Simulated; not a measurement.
Consider HfS2 (P-3m1).

```yaml
crystal:
  lattice:
    - [3.63500, 0.00000, 0.00000]
    - [-1.81750, 3.14800, 0.00000]
    - [0.00000, 0.00000, 5.85000]
  atoms:
    - { symbol: Hf, position: [0.00000, 0.00000, 0.00000] }
    - { symbol: S, position: [0.66667, 0.33333, 0.75306] }
    - { symbol: S, position: [0.33333, 0.66667, 0.24694] }
```

Geometry: measured lattice cell, ions relaxed with PBE; the structure entry is the Materials Project's. The runs that relaxed it are not among those shown. Spin-orbit coupling is left out unless a run names it.

Gaps computed with an electronic-structure code without a self-energy: PBEsol 0.90 eV, PBE 0.99 eV, HSE06 1.81 eV, PBE0 2.50 eV and DDH-PBE0 1.67 eV.

Estimate the G0W0@PBE gap with 6×6×4 mesh, 429 empty bands, screening to 200 eV, PAW set soft_1 files.

About 1.91 eV: on its mesh the run moves the gap from 0.99 eV by +0.92 eV. Among the scalar-relativistic levels given, HSE06 is nearest (−0.10 eV). Bands and cutoff are finite, so the gap is not at the basis limit. The miss can reach some tenths of an eV and take either sign; the mesh is an error of its own. The 6×6×4 mesh is coarse for this cell (its supercell is 22 Å along the shortest edge). The RPA ε∞ on it, from the PBE start, is 4.99 and 11.44; such meshes misread the long-range screening, most where the gap is narrow. The many-body steps are scalar-relativistic: spin-orbit coupling is not in them.

Measured cost of this study's runs, whether or not they are used above (HfS2, 3 atoms, cutoff 420 eV), all on 1 × NVIDIA H100 80GB HBM3 (shared by up to 6 runs) with 3 threads of AMD EPYC 7R13 (Zen 3), shared host:

| run | level | k-mesh | empty bands | screening cutoff | frequencies | wall time |
| --- | --- | --- | --- | --- | --- | --- |
| SCF and bands | PBE | 12×12×4 | – | – | – | 10 s |
| G0W0 | PBE | 6×6×4 | 429 | 200 eV | contour deformation | 57 s |
| SCF and bands | HSE06 | 6×6×4 | – | – | – | 21 s |
| SCF and bands | PBE0 | 6×6×4 | – | – | – | 26 s |
| SCF and bands | PBEsol | 12×12×4 | – | – | – | 11 s |
| SCF and bands | dielectric-dependent PBE0 | 6×6×4 | – | – | – | 1.8 min |

[Paths, hosts, dates, memory and timing lines, banners, echoed tables and standing remarks are left out of the program output.]

[Logs are printed without paths, hosts, clocks, repeated set-up lines and the standing remarks that a program may print on its own settings, such as how far it seeks lower states.]

[Runs of the session that timed out or met a known fault of the program may be left out.]

[Cells called generated may have been cut or substituted from an entry of the Crystallography Open Database or the Materials Project.]

[Hosts, paths, dates, database ids (printed as entryN), source tags and the programs' standing remarks are cut or masked in the printed files.]
